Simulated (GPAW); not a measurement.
## Dielectric function and optical constants of NaScSe2

Aim: the dielectric function of NaScSe2, and the optical constants that follow from it.

Method: DFT, LDA, plane-wave PAW (GPAW data sets), scalar-relativistic, RPA, optical limit, in GPAW 26.7.0.

This is a report of a sequence of runs, with most program output left out.

### Step 1. Set-up

Symmetry: R-3m, No. 166, trigonal system. The conventional cell has a = 3.919 Å, b = 3.919 Å, c = 20.708 Å, α = 90.00°, β = 90.00°, γ = 120.00°. Se has 3 Sc at 2.72 Å and 3 Na at 2.98 Å nearest. Nearest to Sc lie 6 Se at 2.72 Å. Nearest to Na lie 6 Se at 2.98 Å. Farther neighbours and most contacts between anions are not listed.

### Step 2. Ground state

The self-consistent density comes first; it also tells whether there is a gap, which decides the occupations and the need for a Drude term.

This step: DFT, LDA, plane-wave PAW (GPAW data sets), scalar-relativistic, ground state (GPAW 26.7.0).

File gs.py:

```python
from ase import Atoms
from ase.dft.bandgap import bandgap
from gpaw import GPAW, PW, FermiDirac

atoms = Atoms(['Se', 'Se', 'Sc', 'Na'],
              cell=[[1.959549965388, 1.131346700007, 6.902670000000],
                    [-1.959549965388, 1.131346700007, 6.902670000000],
                    [0.000000000000, -2.262693400014, 6.902670000000]],
              scaled_positions=[[0.760420000000, 0.760420000000, 0.760420000000],
                                [0.239580000000, 0.239580000000, 0.239580000000],
                                [0.500000000000, 0.500000000000, 0.500000000000],
                                [0.000000000000, 0.000000000000, 0.000000000000]],
              pbc=[True, True, True])
atoms.calc = GPAW(mode=PW(400), xc='LDA', kpts={'size': (7, 7, 7), 'gamma': True},
                  occupations=FermiDirac(0.05), maxiter=150, txt='gs.txt')
print('energy (eV)', atoms.get_potential_energy())
print('Fermi level (eV)', atoms.calc.get_fermi_level())
print('valence electrons', atoms.calc.get_number_of_electrons())
print('gap (eV)', bandgap(atoms.calc, output=None)[0])
print('direct gap (eV)', bandgap(atoms.calc, direct=True, output=None)[0])
atoms.calc.write('gs.gpw')
```

On the command line:

```bash
$ OMP_NUM_THREADS=1 python gs.py
```

Elapsed: 97 s, on 1 thread of Arm Neoverse V1, shared host; peak memory 0.23 GiB.

Read-outs, printed or worked out from the files:

- energy: -21.40 eV
- Fermi energy: 4.559 eV
- gap on the k-mesh: 1.178 eV
- direct gap on the mesh: 1.821 eV
- electrons: 30

There is a gap, 1.18 eV on this mesh (points off the mesh can give less), so no carriers' term is needed.

### Step 3. Bands for the response

The response needs many more empty bands than the density does.

This step: DFT, LDA, plane-wave PAW (GPAW data sets), scalar-relativistic, bands at fixed density (GPAW 26.7.0).

File nscf.py:

```python
from ase.dft.bandgap import bandgap
from gpaw import GPAW, FermiDirac

calc = GPAW('gs.gpw').fixed_density(kpts={'size': (10, 10, 10), 'gamma': True}, nbands=65, convergence={'bands': 59},
                                    occupations=FermiDirac(0.001), txt='nscf.txt')
print('gap (eV)', bandgap(calc, output=None)[0])
print('direct gap (eV)', bandgap(calc, direct=True, output=None)[0])
print('top band over the Fermi level (eV)', min(calc.get_eigenvalues(kpt=k)[58] for k in range(len(calc.get_ibz_k_points()))) - calc.get_fermi_level())
calc.write('full.gpw', mode='all')
```

On the command line:

```bash
$ OMP_NUM_THREADS=1 python nscf.py
```

Run time: 17 min. Hardware: 1 thread; peak memory 0.46 GiB.

This step gave:

```
gap on the k-mesh : 1.151 eV
```

### Step 4. Dielectric function, RPA

Transitions between filled and empty bands, summed over the zone, give the optical response, so mesh, band count and broadening shape it.

The induced potential is part of this response.

This step: DFT, LDA, plane-wave PAW (GPAW data sets), scalar-relativistic, RPA, optical limit (GPAW 26.7.0).

File df.py:

```python
from gpaw.response.df import DielectricFunction

df = DielectricFunction('full.gpw', frequencies={'type': 'nonlinear', 'domega0': 0.03, 'omega2': 8},
                        ecut=80,
                        eta=0.1,
                        nbands=59,
                        txt='df.txt')
for direction in ['x', 'z']:
    df.get_dielectric_function(xc='RPA', direction=direction, filename=f'df_{direction}.csv')
```

On the command line:

```bash
$ OMP_NUM_THREADS=1 python df.py
```

Run time: 3.1 min. Hardware: 1 thread; peak memory 0.8 GiB.

Numbers from this step:

- electronic dielectric constant ε∞, mean over x, y and z (by symmetry where fewer were run): 6.821
- main peak of Im epsilon, first axis: 2.521 eV
- centre of weight of the strongest loss peak in the window: 16.29 eV

The Im ε has structure finer than the step of the table below, so its rows give means over 1 eV, whole bins alone (the curve runs from 0 to 27.1 eV). Peaks (eV: height): E ∥ x 2.5: 10.6, 3.0: 7.15, 4.2: 7.65, 7.2: 4.55; E ∥ z 5.6: 6.58, 7.3: 7.59.

Values under the direct gap are tails of Lorentzian lines. The Im ε by photon energy; means over each step:

```
photon energy (eV)  E ∥ x   E ∥ z
                 1  0.208  0.0461
                 2   4.74   0.584
                 3   6.31    2.40
                 4   6.88    3.14
                 5   6.52    3.80
                 6   4.13    5.45
                 7   3.80    6.08
                 8   3.47    3.67
                 9   2.78    2.06
                10   2.18    1.87
                11   1.93    1.74
                12   1.53    1.71
                13   1.09    1.36
                14  0.777    1.15
                15  0.661   0.835
                16  0.508   0.676
                17  0.410   0.585
                18  0.347   0.546
                19  0.337   0.426
                20  0.350   0.373
                21  0.268   0.312
                22  0.255   0.269
                23  0.232   0.254
                24  0.208   0.232
                25  0.202   0.218
                26  0.179   0.218
```

Table of Re ε by photon energy:

```
photon energy (eV)   E ∥ x     E ∥ z
                 0    7.76      4.95
                 1    8.48      5.14
                 2    12.6      6.15
                 3    4.50      5.12
                 4    4.77      5.65
                 5    1.85      5.13
                 6  -0.405      2.47
                 7    1.40      2.93
                 8   0.131     -1.67
                 9  -0.516    -0.240
                10  -0.129     0.397
                11  -0.287     0.167
                12  -0.414    0.0703
                13  -0.390   -0.0445
                14  -0.171   0.00441
                15  -0.121  -0.00232
                16   0.183     0.155
                17   0.243     0.333
                18   0.311     0.290
                19   0.485     0.387
                20   0.436     0.426
                21   0.506     0.481
                22   0.570     0.539
                23   0.599     0.603
                24   0.660     0.634
                25   0.684     0.679
                26   0.732     0.692
                27   0.777     0.726
```

The loss function −Im 1/ε at q → 0 has structure finer than the step of the table below, so its rows give means over 0.5 eV, whole bins alone (the curve runs from 0 to 27.1 eV). Peaks (eV: height): E ∥ x 15.73: 2.00, 16.64: 2.05; E ∥ z 9.55: 0.673, 16.34: 1.51, 18.39: 1.56.

Values under the direct gap are tails of Lorentzian lines. Loss function −Im 1/ε at q → 0 against energy loss; means over each step:

```
energy loss (eV)    E ∥ x    E ∥ z
             0.5  0.00107   7.5e-4
             1.0  0.00246  0.00164
             1.5  0.00589  0.00304
             2.0   0.0266  0.00787
             2.5   0.0709   0.0440
             3.0    0.110   0.0712
             3.5   0.0887   0.0654
             4.0   0.0957   0.0776
             4.5    0.125    0.103
             5.0    0.144   0.0951
             5.5    0.179   0.0998
             6.0    0.248    0.150
             6.5    0.291    0.159
             7.0    0.231    0.139
             7.5    0.268    0.155
             8.0    0.291    0.250
             8.5    0.299    0.379
             9.0    0.354    0.468
             9.5    0.437    0.592
            10.0    0.452    0.491
            10.5    0.461    0.512
            11.0    0.499    0.587
            11.5    0.549    0.547
            12.0    0.611    0.581
            12.5    0.680    0.640
            13.0    0.823    0.752
            13.5     1.01    0.827
            14.0     1.28    0.866
            14.5     1.27    0.964
            15.0     1.53     1.23
            15.5     1.92     1.33
            16.0     1.78     1.38
            16.5     1.90     1.48
            17.0     1.83     1.33
            17.5     1.63     1.32
            18.0     1.54     1.41
            18.5     1.16     1.49
            19.0    0.964     1.30
            19.5    0.991     1.25
            20.0     1.12     1.17
            20.5    0.929     1.07
            21.0    0.805    0.956
            21.5    0.693    0.837
            22.0    0.666    0.738
            22.5    0.595    0.640
            23.0    0.567    0.606
            23.5    0.488    0.556
            24.0    0.433    0.514
            24.5    0.431    0.469
            25.0    0.400    0.424
            25.5    0.365    0.423
            26.0    0.307    0.411
            26.5    0.317    0.379
```

The Im ε, E ∥ x has structure finer than the step of the table below, so its rows give means over 1 eV, whole bins alone (the curve runs from 0 to 27.1 eV). Peaks (eV: height): without local fields 2.5: 12.2, 4.2: 9.54, 7.2: 5.32; with local fields 2.5: 10.6, 3.0: 7.15, 4.2: 7.65, 7.2: 4.55.

Values under the direct gap are tails of Lorentzian lines. Table of Im ε, E ∥ x by photon energy; means over each step:

```
photon energy (eV)  without local fields  with local fields
                 1                 0.245              0.208
                 2                  5.70               4.74
                 3                  6.80               6.31
                 4                  8.46               6.88
                 5                  7.40               6.52
                 6                  4.36               4.13
                 7                  4.41               3.80
                 8                  4.43               3.47
                 9                  3.65               2.78
                10                  2.81               2.18
                11                  2.10               1.93
                12                  1.37               1.53
                13                 0.906               1.09
                14                 0.720              0.777
                15                 0.548              0.661
                16                 0.414              0.508
                17                 0.327              0.410
                18                 0.272              0.347
                19                 0.293              0.337
                20                 0.211              0.350
                21                 0.173              0.268
                22                 0.142              0.255
                23                 0.113              0.232
                24                0.0956              0.208
                25                0.0839              0.202
                26                0.0846              0.179
```

Table of refractive index n and extinction k by photon energy:

```
photon energy (eV)  n, E ∥ x  k, E ∥ x  n, E ∥ z  k, E ∥ z
                 0      2.79         0      2.22         0
                 1      2.91    0.0299      2.27   0.00944
                 2      3.60     0.637      2.48    0.0511
                 3      2.54      1.40      2.32     0.510
                 4      2.60      1.41      2.46     0.611
                 5      2.06      1.55      2.39     0.772
                 6      1.39      1.53      2.02      1.26
                 7      1.68      1.20      2.20      1.38
                 8      1.33      1.28      1.01      1.64
                 9      1.03      1.26     0.964      1.08
                10      1.02      1.08      1.10     0.900
                11     0.930      1.07     0.962     0.871
                12     0.753     0.990     0.941     0.903
                13     0.628     0.885     0.791     0.819
                14     0.539     0.679     0.756     0.753
                15     0.509     0.617     0.632     0.634
                16     0.605     0.428     0.651     0.518
                17     0.603     0.347     0.709     0.411
                18     0.624     0.280     0.682     0.418
                19     0.734     0.231     0.695     0.309
                20     0.708     0.255     0.704     0.264
                21     0.735     0.183     0.727     0.217
                22     0.773     0.168     0.754     0.174
                23     0.788     0.151     0.794     0.166
                24     0.822     0.125     0.810     0.149
                25     0.836     0.120     0.833     0.127
                26     0.861    0.0993     0.842     0.129
                27     0.889     0.117     0.862     0.129
```

From ε follow the optical constants at some laser and lamp lines:

```
wavelength (nm)   n x    k x  R (%) x   1/α x   n z    k z  R (%) z   1/α z
           1550  2.86  0.021     23.2  5.8 µm  2.25  0.007     14.8   17 µm
           1064  2.97  0.040     24.6  2.1 µm  2.28  0.012     15.3  7.2 µm
            800  3.20  0.096     27.4  665 nm  2.34  0.020     16.2  3.1 µm
            532  3.52  1.246     36.0   34 nm  2.68  0.225     21.1  188 nm
            405  2.38  1.421     29.2   23 nm  2.30  0.487     17.3   66 nm
            365  2.49  0.877     23.0   33 nm  2.38  0.475     18.3   61 nm
            308  2.59  1.425     30.5   17 nm  2.47  0.620     20.5   40 nm
```

Below the direct gap, k and the depth come from the tails of the Lorentzian lines, not from transitions.

Rows near the edge hang on the gap, which this functional as a rule makes too small, and phonon-assisted absorption is left out.

### Step 5. Outcome

```yaml
electronic_dielectric_constant_eps_infinity_mean_over_x_y_and_z_by_symmetry_where_fewer_were_run_rpa: 6.82
main_peak_of_im_epsilon_first_axis: 2.52 eV
centre_of_weight_of_the_strongest_loss_peak_in_the_window_first_axis: 16.3 eV
```

In words: At this level (LDA, RPA) NaScSe2 has a mean ε∞ = 6.82 and n = 2.86 at 1550 nm (E ∥ x), and Im ε peaks at 2.5 eV (E ∥ x). On the mesh the gap is 1.15 eV and the least direct gap 1.82 eV, so on this mesh the band edges lie at different points. Local fields change the static value along x from 8.76 to 7.76 (-11 %). Distinct maxima of Im ε, read by a parabola through the highest points, lie at 2.52 eV (11), 2.99 eV (7.2), 4.18 eV (7.7) and 5.13 eV (6.8) for E ∥ x. The static values by axis are 7.76 (x), 4.95 (z). Excitons and phonon-assisted transitions are missing; LDA gaps are as a rule too small, which pulls the onset down and ε∞ up. The sum runs over mesh points, so small or evenly spaced maxima can still be ripples of the mesh. The curves end at 27 eV, about where the summed bands run out. In this version of GPAW the matrix elements of the optical limit are incomplete, which can lower ε − 1 by up to a tenth where first-row anions or d states rule, and shift it by more in d metals.

[Machine, clock and banner lines and Python warnings are left out of the logs.]

[Logs are printed without paths, hosts, clocks, repeated set-up lines and the standing remarks that a program may print on its own settings, such as how far it seeks lower states.]

[Hosts, paths, dates, database ids (printed as entryN), source tags and the programs' standing remarks are cut or masked in the printed files.]
